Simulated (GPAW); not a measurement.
**SrAlSiH (P3m1): G0W0 with GPAW, start to end**

Wanted: ground state, empty states, screening and self-energy for SrAlSiH (P3m1).

Calculated with GPAW 26.7.0; LDA and many-body steps on it, plane waves.

## 1. The structure

Symmetry: P3m1, No. 156, trigonal system. Conventional cell: a = 4.229 Å, b = 4.229 Å, c = 4.965 Å, α = 90.00°, β = 90.00°, γ = 120.00°. Sr has 3 H at 2.50 Å and 3 Si at 3.29 Å nearest. Al has 1 H at 1.75 Å and 3 Si at 2.49 Å nearest. Si has 3 Al at 2.49 Å and 3 Sr at 3.29 Å and 3 H at 3.30 Å nearest. Nearest to H lie 1 Al at 1.75 Å and 3 Sr at 2.50 Å. Farther neighbours are not listed.

The cell and positions are those that the Materials Project relaxed with its own functionals (PBE, PBE+U or r2SCAN), kept fixed.

## 2. Ground state

This step: GPAW 26.7.0; DFT, LDA, plane waves, PAW.

The ground-state density comes first.

Input file run.py:

```python
import json
import numpy as np
from gpaw.mpi import world
from ase import Atoms
from gpaw import GPAW, PW, FermiDirac

atoms = Atoms(['Sr', 'Al', 'Si', 'H'],
    cell=[[4.2293907080, 0.0000000000, 0.0000000000],
      [-2.1146953540, 3.6627597956, 0.0000000000],
      [0.0000000000, 0.0000000000, 4.9647840000]],
    scaled_positions=[[0.0000000000, 0.0000000000, 0.0001850000],
      [0.6666666667, 0.3333333333, 0.4604260000],
      [0.3333333333, 0.6666666667, 0.5547350000],
      [0.6666666667, 0.3333333333, 0.1076540000]],
    pbc=(True, True, True))
calc = GPAW(mode=PW(600),
    xc='LDA',
    kpts={'size': (6, 6, 6), 'gamma': True},
    occupations=FermiDirac(0.001),
    nbands=-8,
    convergence={'density': 1e-6, 'bands': -3},
    maxiter=100,
    txt='gs.txt')
atoms.calc = calc
res = {'energy': atoms.get_potential_energy()}
kpts = calc.get_ibz_k_points()
res['kpts'] = kpts
res['eigenvalues'] = [calc.get_eigenvalues(kpt=k) for k in range(len(kpts))]
res['n_electrons'] = calc.get_number_of_electrons()
calc.write('gs.gpw')

if world.rank == 0:
    with open('result.json', 'w') as f:
        json.dump(res, f, default=lambda x: x.tolist())
```

Started as:

```sh
> mpirun -n 4 gpaw python run.py
```

Numbers of over 12 decimals in the logs are rounded to 6 here.

The program printed:

```text
__  _  _
 | _ |_)|_||  |
 |__||  | ||/\| - 26.7.0

Input parameters:
  mode=PW(ecut=600.0),
  convergence={'density': 1e-06, 'bands': -3},
  kpts=MonkhorstPack(size=(6, 6, 6), gamma=True),
  maxiter=100,
  nbands=-8,
  occupations=Occupations(name='fermi-dirac', width=0.001, fixmagmom=False),
  xc=XC(name='LDA')
  [... matrices ...]
Diagonalizing LCAO Hamiltonian
Converting LCAO to pw mode

         Si
             Al

             H
       Sr

Atoms  # Å, Bohr magnetons
|   | symbol |         x |        y |        z |    initial magnetic moments |
| 0 |     Sr |  0.000000 | 0.000000 | 0.000918 | ( 0.0000,  0.0000,  0.0000) |
| 1 |     Al |  2.114695 | 1.220920 | 2.285916 | ( 0.0000,  0.0000,  0.0000) |
| 2 |     Si | -0.000000 | 2.441840 | 2.754139 | ( 0.0000,  0.0000,  0.0000) |
| 3 |      H |  2.114695 | 1.220920 | 0.534479 | ( 0.0000,  0.0000,  0.0000) |

Unit cell  # Å
| periodic |         x |        y |        z |  lengths |     angles |
|      yes |  4.229391 | 0.000000 | 0.000000 | 4.229391 |  90.000000 |
|      yes | -2.114695 | 3.662760 | 0.000000 | 4.229391 |  90.000000 |
|      yes |  0.000000 | 0.000000 | 4.964784 | 4.964784 | 120.000000 |

Number of symmetries: 6
Symmetry operations  # r_c * U_cc + t_c -> r_c
|   | kind |            matrix            |
| 0 |  σ   |  1, 1, 0,  0,-1, 0,  0, 0, 1 |
| 1 |  E   |  1, 0, 0,  0, 1, 0,  0, 0, 1 |
| 2 |  C3  |  0, 1, 0, -1,-1, 0,  0, 0, 1 |
| 3 |  σ   |  0,-1, 0, -1, 0, 0,  0, 0, 1 |
| 4 |  σ   | -1, 0, 0,  1, 1, 0,  0, 0, 1 |
| 5 |  C3  | -1,-1, 0,  1, 0, 0,  0, 0, 1 |

BZ-sampling:
  Number of BZ points: 216
  Number of IBZ points: 34

  Monkhorst-Pack size: [6, 6, 6]
  Monkhorst-Pack shift: [0.083333, 0.083333, 0.083333]

K-points  # in reciprocal-cell coordinates
|     |                                coordinates |     weight |
|   0 | (  0.00000000,   0.00000000,   0.00000000) | 0.00462963 |
|   1 | (  0.00000000,   0.00000000,   0.16666667) | 0.00925926 |
|   2 | (  0.00000000,   0.00000000,   0.33333333) | 0.00925926 |
|   3 | (  0.00000000,   0.00000000,   0.50000000) | 0.00462963 |
|   4 | (  0.16666667,   0.00000000,  -0.33333333) | 0.02777778 |
|   5 | (  0.16666667,   0.00000000,  -0.16666667) | 0.02777778 |
|   6 | (  0.16666667,   0.00000000,   0.00000000) | 0.02777778 |
|   7 | (  0.16666667,   0.00000000,   0.16666667) | 0.02777778 |
|   8 | (  0.16666667,   0.00000000,   0.33333333) | 0.02777778 |
|   9 | (  0.16666667,   0.00000000,   0.50000000) | 0.02777778 |
| ... |                                            |            |
|  33 | (  0.50000000,   0.50000000,   0.50000000) | 0.01388889 |

Plane wave coefficients: 2612
Cutoff: 600.0 eV

Spin-components: 1 (collinear spins)
Bands:           17
Projectors:      18
Spin-degeneracy: 2
Datatype:        complex128

  Storage: CPU
  Wave functions: 23_647_136 bytes (5_911_784 per core)
  Projectors: 43_121_248 bytes (10_780_312 per core)
  [... matrices ...]
Parallelization:
  kpt:    4
  domain: 1
  band:   1

Density:
  Valence electrons: 18.0
  Components: 1
  Grid points: [24 24 30]
  Charge: 0.0  # |e|

Potential:
  Grid points: [24 24 30]

species:
  Sr:
    name:    Strontium
    Z:       38.0
    valence: 10
    core:    28
    charge:  0.0  # [|e|]
    compensation charges:
      type: gauss
      rc: 0.40  # [Å]
      lmax: 2
    cutoffs:
      filter: 2.39  # [Å]
      core: 1.85  # [Å]
    projectors
    | kind |    occ | energy [eV] | rcut [Å] |
    |   4s |  2.000 |     -40.901 |    1.291 |
    |   5s |  2.000 |      -3.641 |    1.291 |
    |   4p |  6.000 |     -22.864 |    1.291 |
    |    p |        |       4.348 |    1.291 |
    |    d |        |       0.000 |    1.254 |

    Using partial waves for Sr as LCAO basis

  Al:
    name:    Aluminium
    Z:       13.0
    valence: 3
    core:    10
    charge:  0.0  # [|e|]
    compensation charges:
      type: gauss
      rc: 0.34  # [Å]
      lmax: 2
    cutoffs:
      filter: 1.91  # [Å]
      core: 2.36  # [Å]
    projectors
    | kind |    occ | energy [eV] | rcut [Å] |
    |   3s |  2.000 |      -7.830 |    1.085 |
    |   3p |  1.000 |      -2.783 |    1.085 |
    |    s |        |      19.382 |    1.085 |
    |    p |        |      24.428 |    1.085 |
    |    d |        |       0.000 |    1.085 |

    Using partial waves for Al as LCAO basis

  Si:
    name:    Silicon
    Z:       14.0
    valence: 4
    core:    10
    charge:  0.0  # [|e|]
    compensation charges:
      type: gauss
      rc: 0.33  # [Å]
      lmax: 2
    cutoffs:
      filter: 1.86  # [Å]
      core: 2.06  # [Å]
    projectors
    | kind |    occ | energy [eV] | rcut [Å] |
    |   3s |  2.000 |     -10.878 |    1.058 |
    |   3p |  2.000 |      -4.162 |    1.058 |
    |    s |        |      16.334 |    1.058 |
    |    p |        |      23.049 |    1.058 |
    |    d |        |       0.000 |    1.058 |

    Using partial waves for Si as LCAO basis

  H:
    name:    Hydrogen
    Z:       1.0
    valence: 1
    core:    0
    charge:  0.0  # [|e|]
    compensation charges:
      type: gauss
      rc: 0.15  # [Å]
      lmax: 2
    cutoffs:
      filter: 0.85  # [Å]
      core: 0.53  # [Å]
    projectors
    | kind |    occ | energy [eV] | rcut [Å] |
    |   1s |  1.000 |      -6.353 |    0.476 |
    |    s |        |      20.858 |    0.476 |
    |    p |        |       0.000 |    0.476 |

    Using partial waves for H as LCAO basis

Reference energy: -100845.998512  # eV

eigensolver:
  PPCG
  Converge bands: -3
  niter=2

density mixing:
  MSR1-Mixer
  Pratt-step length: 0.05
  Maximum mixing coefficient: 0.75
  Old densities: 10
  SVD Regularization: 0.005
  Good broyden scale: 1.0
  Trust region scale: 1.0
  Backstep threshold: 4.0
  History deletion threshold: 6.0
  Fourier metric: weight=20.0, sigma=0.015

occupation numbers:
  Fermi-Dirac:
    width: 0.0010  # eV

poisson solver:
  ecut: 4800.0  # eV

xc functional:
  name: None

Initialization done in: 0.862 s

convergence criteria:
- Maximum integral of absolute [dens]ity change: 1e-06 electrons / valence electron
- Maximum [total energy] change in last 3 cyles: 0.0005 eV / valence electron
- Maximum integral of absolute [eigenst]ate change: 4e-08 eV^2 / valence electron
maximum number of iterations: 100

SCF iterations
|iter     |     time |      energy | eigst |  dens |
|iter:   1|  |  -18.059471 | +1.06 |       |
|iter:   2|  |  -17.971635 | +0.14 | -0.95 |
|iter:   3|  |  -17.509852 | -0.47 | -0.99 |
|iter:   4|  |  -17.482535 | -1.26 | -1.54 |
|iter:   5|  |  -17.482399 | -1.71 | -2.16 |
|iter:   6|  |  -17.482438c| -2.42 | -2.49 |
|iter:   7|  |  -17.482438c| -2.71 | -3.45 |
|iter:   8|  |  -17.482438c| -3.55 | -3.92 |
|iter:   9|  |  -17.482438c| -4.61 | -4.50 |
|iter:  10|  |  -17.482438c| -5.60 | -5.21 |
|iter:  11|  |  -17.482438c| -6.42 | -5.92 |
|iter:  12|  |  -17.482438c| -6.97 | -6.40c|
|iter:  13|  |  -17.482438c| -8.13c| -7.16c|

Converged in 13 steps
SCF loop duration: 5.828 s (0.448 s/step)
Energy contributions relative to reference atoms: (reference = -100845.998512)
  [... matrices ...]
Energy contributions:
  Kinetic:          14.743568
  Coulomb:         -10.813332
  Zero:             -0.259767
  External:          0.000000
  Xc:              -21.152907
  Entropy:          -0.000000
  Spinorbit:         0.000000
  ----------------------------
  Free energy:     -17.482438
  Extrapolated:    -17.482438

dipole moment: (-7.914062, -14.552078, -19.970241)  # |e|*Ang

Fermi level: 5.475
Eigenvalues  # (at kpt = [0.000, 0.000, 0.000])
| band index |      eig [eV] | occ [0-2] |
|          0 |       -29.934 |     2.000 |
|          1 |       -12.096 |     2.000 |
|          2 |       -11.925 |     2.000 |
|          3 |       -11.925 |     2.000 |
|          4 |        -4.268 |     2.000 |
|          5 |         0.714 |     2.000 |
|          6 |         3.644 |     2.000 |
|          7 |         4.435 |     2.000 |
|          8 |         4.435 |     2.000 |
|          9 |         6.546 |     0.000 |
|         10 |         8.007 |     0.000 |
|         11 |         8.007 |     0.000 |
|         12 |         9.328 |     0.000 |
|         13 |         9.328 |     0.000 |
|         14 |         9.631 |     0.000 |
|         15 |         9.631 |     0.000 |
|         16 |         9.693 |     0.000 |

Gap: 0.540 eV
Transition (v -> c):
  (s=0, k=3, n=8, [0.00, 0.00, 0.50]) -> (s=0, k=30, n=9, [0.50, 0.50, 0.00])
Direct/indirect transitions are different
Direct gap: 1.228 eV
Transition at: (s=0, k=30, n=8, [0.50, 0.50, 0.00])
# Writing to gs.gpw (mode='')
  [... matrices ...]
```

Wall time 8.3 s (4 MPI ranks of Arm Neoverse V2, shared host); peak memory 0.71 GiB; 33 s of CPU time.

This step gave:

```
total energy               : -17.48 eV
gap                        : 0.5399 eV
k of the valence top       : 0, 0, 0.5
k of the conduction bottom : 0.5, 0.5, 0
least direct gap           : 1.228 eV
```

The gap is indirect, with the least direct gap 0.69 eV higher.

## 3. Empty states on the mesh, 3×3×2 mesh, 101 bands

The sums over transitions need many empty states on a uniform mesh; this step solves for them.

Input file run.py:

```python
import json
import numpy as np
from gpaw.mpi import world
from gpaw import GPAW

calc = GPAW('gs.gpw').fixed_density(kpts={'size': (3, 3, 2), 'gamma': True},
    nbands=117,
    convergence={'bands': 101},
    txt='nscf.txt')
calc.write('full.gpw', mode='all')
res = {}
kpts = calc.get_ibz_k_points()
res['kpts'] = kpts
res['eigenvalues'] = [calc.get_eigenvalues(kpt=k) for k in range(len(kpts))]
res['n_electrons'] = calc.get_number_of_electrons()

if world.rank == 0:
    with open('result.json', 'w') as f:
        json.dump(res, f, default=lambda x: x.tolist())
```

Started as:

```sh
> mpirun -n 4 gpaw python run.py
```

The program printed:

```text
Diagonalizing LCAO Hamiltonian
Converting LCAO to pw mode
convergence criteria:
- Maximum integral of absolute [eigenst]ate change: 4e-08 eV^2 / valence electron
maximum number of iterations: 100

SCF iterations
|iter     |     time |      energy | eigst |  dens |
|iter:   1|  |             | +4.34 |       |
|iter:   2|  |             | +3.11 |       |
|iter:   3|  |             | +1.99 |       |
[...]
|iter:  13|  |             | -6.60 |       |
|iter:  14|  |             | -7.22 |       |
|iter:  15|  |             | -7.57c|       |
SCF steps: 15
  __  _  _
 | _ |_)|_||  |
 |__||  | ||/\| - 26.7.0

Input parameters:
  mode=PW(ecut=600.0),
  convergence={'bands': 101},
  gpts=array([24, 24, 30]),
  kpts=MonkhorstPack(size=(3, 3, 2), gamma=True),
  maxiter=100,
  nbands=117,
  occupations=Occupations(name='fermi-dirac', width=0.001, fixmagmom=False),
  parallel={},
  xc=XC(name='LDA')
# Writing to full.gpw (mode='all')
  [... matrices ...]

timing:  # [seconds]
  Total: 0.051  # ━━━━━━━━━━━━━━━━━━━━━━━━━━━━━━━━━━━━━━━━━━━━━━━━━━━━━━━━━━━
```

The job ended after 14 s (4 MPI ranks; peak memory 0.72 GiB; 55 s of CPU time).

This step gave:

```yaml
gap: 0.9054 eV
k_of_the_valence_top: 0, 0, 0.5
k_of_the_conduction_bottom: 0.3333, 0, 0
least_direct_gap: 1.727 eV
k_points_computed: 6
lowest_point_of_the_top_converged_band_above_the_valence_top: 55.8108 eV
```

On this mesh the gap is 0.905 eV. The earlier step found 0.540 eV, so this mesh misses an edge.

## 4. Screening and self-energy, 3×3×2 mesh, 91 bands, screening to 65 eV

G0W0 replaces the xc potential by the self-energy, built once from these orbitals. Only a window of levels is corrected, while the sums run over the empty bands that the input names.

This step: G0W0 on LDA, plane waves, PAW.

Input file run.py:

```python
import json
import numpy as np
from gpaw.mpi import world
from gpaw.response.g0w0 import G0W0

gw = G0W0('full.gpw',
    filename='gw',
    kpts=[0, 1, 2, 4],
    bands=(7, 11),
    ecut=65,
    nbands=91,
    integrate_gamma='WS',
    ppa=True)
gw.calculate()
res = {mode: {k: v for k, v in r.items() if k != 'sigma_eskwn'}
       for mode, r in gw.all_results.items()}

if world.rank == 0:
    with open('result.json', 'w') as f:
        json.dump(res, f, default=lambda x: x.tolist())
```

Started as:

```sh
> mpirun -n 4 gpaw python run.py
```

The program printed:

```text
Using integrator: PointIntegrator
FrequencyGridDescriptor(from 0.000+0.000j to 0.000+27.211j eV, 2 points)
Nonperiodic BCs:  [False False False]
Using integrator: PointIntegrator
FrequencyGridDescriptor(from 0.000+0.000j to 0.000+27.211j eV, 2 points)
Nonperiodic BCs:  [False False False]
  ___  _ _ _
 |   || | | |
 | | || | | |
 |__ ||_____|
 |___|

BZ k-points: Symmetries present (total): 6

  [... matrices ...]
18 k-points: 3 x 3 x 2 Monkhorst-Pack grid + [0.000000,0.000000,1/4]
6 k-points in the irreducible part of the Brillouin zone
       k-points in crystal coordinates                weights
   0:     0.00000000    0.00000000    0.00000000          1/18
   1:     0.00000000    0.00000000    0.50000000          1/18
   2:     0.33333333    0.00000000    0.00000000          6/18
   3:     0.33333333    0.00000000    0.50000000          6/18
   4:     0.33333333    0.33333333    0.00000000          2/18
   5:     0.33333333    0.33333333    0.50000000          2/18

Distributing spins, k-points and bands (1 x 4 x 4) over 4 processes
Number of blocks: 1

Quasi particle states:
k-points (IBZ indices): [0, 1, 2, 4]
Band range: (7, 11)
  [... matrices ...]
Computational parameters:
Plane wave cut-off: 65 eV
Number of bands: 91
Coulomb cutoff: None
Broadening: 0.1 eV

fxc modes: GW
Kernel: RPA
Using Godby-Needs plasmon-pole approximation:
  Fitting energy: i*E0, E0 = 1.000 Hartree
Summing all q:

Calculating screened Coulomb potential
No Coulomb truncation
FrequencyGridDescriptor(from 0.000+0.000j to 0.000+27.211j eV, 2 points)
Removing empty qpoint cache files...

Calculating chi0 body with:
    Ground state adapter containing:
    Number of spins: 1
    Number of kpoints: 18
    Number of irreducible kpoints: 6
    Number of completely occupied states: 9
    Number of partially occupied states: 9
    Occupied states memory: 2.373046875 M / cpu

    Linear response parametrization:
    q_c: [0.0, 0.0, 0.0]
    Number of frequency points: 2
    Planewave cutoff: 65.0
    Number of bands: 91
    Number of planewaves: 85
    Broadening (eta): 1e-06
    comm.size: 4
    kncomm.size: 4
    blockcomm.size: 1

    Memory estimate of potentially large arrays:
        chi0_wGG: 0.220490 M / cpu
Integrating chi0 body.

Symmetries of q_c:
    Direct symmetries (Uq -> q): 6
    Indirect symmetries (TUq -> q): 6
In total 12 allowed symmetries.

  [... matrices ...]
6 groups of equivalent kpoints. 66.666667% reduction.

Integral kind: response function
Integrating chi0 head and wings.

Symmetries of q_c:
    Direct symmetries (Uq -> q): 6
    Indirect symmetries (TUq -> q): 6
In total 12 allowed symmetries.

  [... matrices ...]
6 groups of equivalent kpoints. 66.666667% reduction.

Integral kind: response function wings

Calculating chi0 body with:
    Ground state adapter containing:
    Number of spins: 1
    Number of kpoints: 18
    Number of irreducible kpoints: 6
    Number of completely occupied states: 9
    Number of partially occupied states: 9
    Occupied states memory: 2.373046875 M / cpu

[... the further q-points ...]

Results:
f:      Occupation numbers
eps:     KS-eigenvalues [eV]
vxc:     KS vxc [eV]
exx:     Exact exchange [eV]
sigma:   Self-energies [eV]
dsigma:  Self-energy derivatives
Z:       Renormalization factors
qp:      QP-energies [eV]

k-point 0 (0): (0.000, 0.000, 0.000)                GW
band       f     eps     vxc     exx   sigma  dsigma       Z      qp
                                                                   GW
   7   1.000   4.435 -11.981 -13.369   1.214  -0.303   0.768   4.302
   8   1.000   4.435 -11.981 -13.369   1.214  -0.303   0.768   4.302
   9   0.000   6.546 -11.326  -6.942  -3.855  -0.287   0.777   6.957
  10   0.000   8.007 -10.823  -6.122  -4.139  -0.294   0.773   8.442

k-point 1 (1): (0.000, 0.000, 0.500)                GW
band       f     eps     vxc     exx   sigma  dsigma       Z      qp
                                                                   GW
   7   1.000   4.814 -12.299 -13.702   1.198  -0.304   0.767   4.657
   8   1.000   5.094 -11.377 -12.549   0.929  -0.295   0.772   4.906
   9   0.000   6.829 -11.041  -6.454  -3.856  -0.278   0.782   7.400
  10   0.000   6.829 -11.041  -6.454  -3.856  -0.278   0.782   7.400

k-point 2 (2): (0.333, 0.000, 0.000)                GW
band       f     eps     vxc     exx   sigma  dsigma       Z      qp
                                                                   GW
   7   1.000   3.768 -11.943 -13.760   1.539  -0.313   0.761   3.556
   8   1.000   4.162 -10.851 -11.929   0.935  -0.300   0.769   4.051
   9   0.000   5.999 -10.504  -6.412  -3.617  -0.279   0.782   6.371
  10   0.000   7.293 -10.719  -6.335  -3.891  -0.275   0.784   7.679

k-point 3 (4): (0.333, 0.333, 0.000)                GW
band       f     eps     vxc     exx   sigma  dsigma       Z      qp
                                                                   GW
   7   1.000   2.456 -11.771 -14.339   2.142  -0.318   0.759   2.133
   8   1.000   4.367 -11.046 -12.015   0.860  -0.302   0.768   4.283
   9   0.000   6.094 -10.410  -6.477  -3.470  -0.271   0.787   6.458
  10   0.000   7.721 -10.325  -5.583  -4.137  -0.271   0.787   8.197
```

The job ended after 11 s (4 MPI ranks; peak memory 1.3 GiB).

Numbers from this step:

```
G0W0 gap on the mesh                         : 1.464 eV
least direct G0W0 gap on the computed points : 2.175 eV
Z at the valence top                         : 0.7723
Z at the conduction bottom                   : 0.7818
starting gap on the mesh                     : 0.9054 eV
k of the valence top                         : 0, 0, 0.5
k of the conduction bottom                   : 0.3333, 0, 0
```

The gap on the mesh goes from 0.91 eV to 1.46 eV, a correction of +0.56 eV. The start differs from the 0.54 eV found before because the two sample other k points.

Limits: finite bands, cutoff and mesh; no spin-orbit coupling; coarse k mesh. v1 is the top filled band, c1 the lowest empty one. Levels before and after the correction, in eV, zero at the valence-band top of each column:

|  | conduction bottom | valence top |
| --- | --- | --- |
| Kohn-Sham | 0.91 | 0.00 |
| G0W0 | 1.46 | 0.00 |

|  | level | energy (eV) |
| --- | --- | --- |
| Kohn-Sham | (0 0 0.5) v2 | -0.280 |
| Kohn-Sham | (0 0 0.5) v1 | 0.000 |
| Kohn-Sham | (0 0 0.5) c1-c2 | 1.735 |
| Kohn-Sham | (0.333 0 0) v2 | -1.326 |
| Kohn-Sham | (0.333 0 0) v1 | -0.932 |
| Kohn-Sham | (0.333 0 0) c1 | 0.905 |
| Kohn-Sham | (0.333 0 0) c2 | 2.199 |
| G0W0 | (0 0 0.5) v2 | -0.249 |
| G0W0 | (0 0 0.5) v1 | 0.000 |
| G0W0 | (0 0 0.5) c1-c2 | 2.494 |
| G0W0 | (0.333 0 0) v2 | -1.350 |
| G0W0 | (0.333 0 0) v1 | -0.855 |
| G0W0 | (0.333 0 0) c1 | 1.464 |
| G0W0 | (0.333 0 0) c2 | 2.773 |

## 5. Where the time went

Times are wall times on 4 MPI ranks of Arm Neoverse V2, shared host, good to a factor of about two.

| step | time | share | memory (GiB) |
| --- | --- | --- | --- |
| ground state | 8.3 s | 25 % | 0.71 |
| empty states on the mesh | 14 s | 42 % | 0.72 |
| screening and self-energy | 11 s | 32 % | 1.3 |

## 6. Outcome

* LDA gap: 0.54 eV, indirect
* G0W0 gap on the mesh: 1.46 eV
* G0W0 gap over the zone (rigid shift): 1.10 eV
* GW settings: 3×3×2 mesh, 91 bands, screening to 65 eV, Godby-Needs plasmon pole
* known limits: not at the basis limit; no spin-orbit coupling; coarse k mesh

In words: G0W0 moves the gap on the mesh from 0.91 eV to 1.46 eV (+0.56 eV), with Z of 0.77 and 0.78 at the edges. The mesh misses the band edges by 0.37 eV in all; a rigid shift gives 1.10 eV for the zone. Bands and cutoff are finite, so the gap is not at the basis limit. The miss can reach some tenths of an eV and take either sign; the mesh is an error of its own. These stock PAW sets were not made for GW. A denser mesh or path gives a starting gap of 0.54 eV: the GW mesh misses a band edge, so its gaps are not the fundamental one. The 3×3×2 mesh is coarse for this cell, which bears on the long-range parts of exchange and screening. The many-body steps are scalar-relativistic: spin-orbit coupling is not in them.

[Paths, hosts, dates, memory and timing lines, banners, echoed tables and standing remarks are left out of the program output.]

[Logs are printed without paths, hosts, clocks, repeated set-up lines and the standing remarks that a program may print on its own settings, such as how far it seeks lower states.]

[Runs of the session that timed out or met a known fault of the program may be left out.]

[Hosts, paths, dates, database ids (printed as entryN), source tags and the programs' standing remarks are cut or masked in the printed files.]
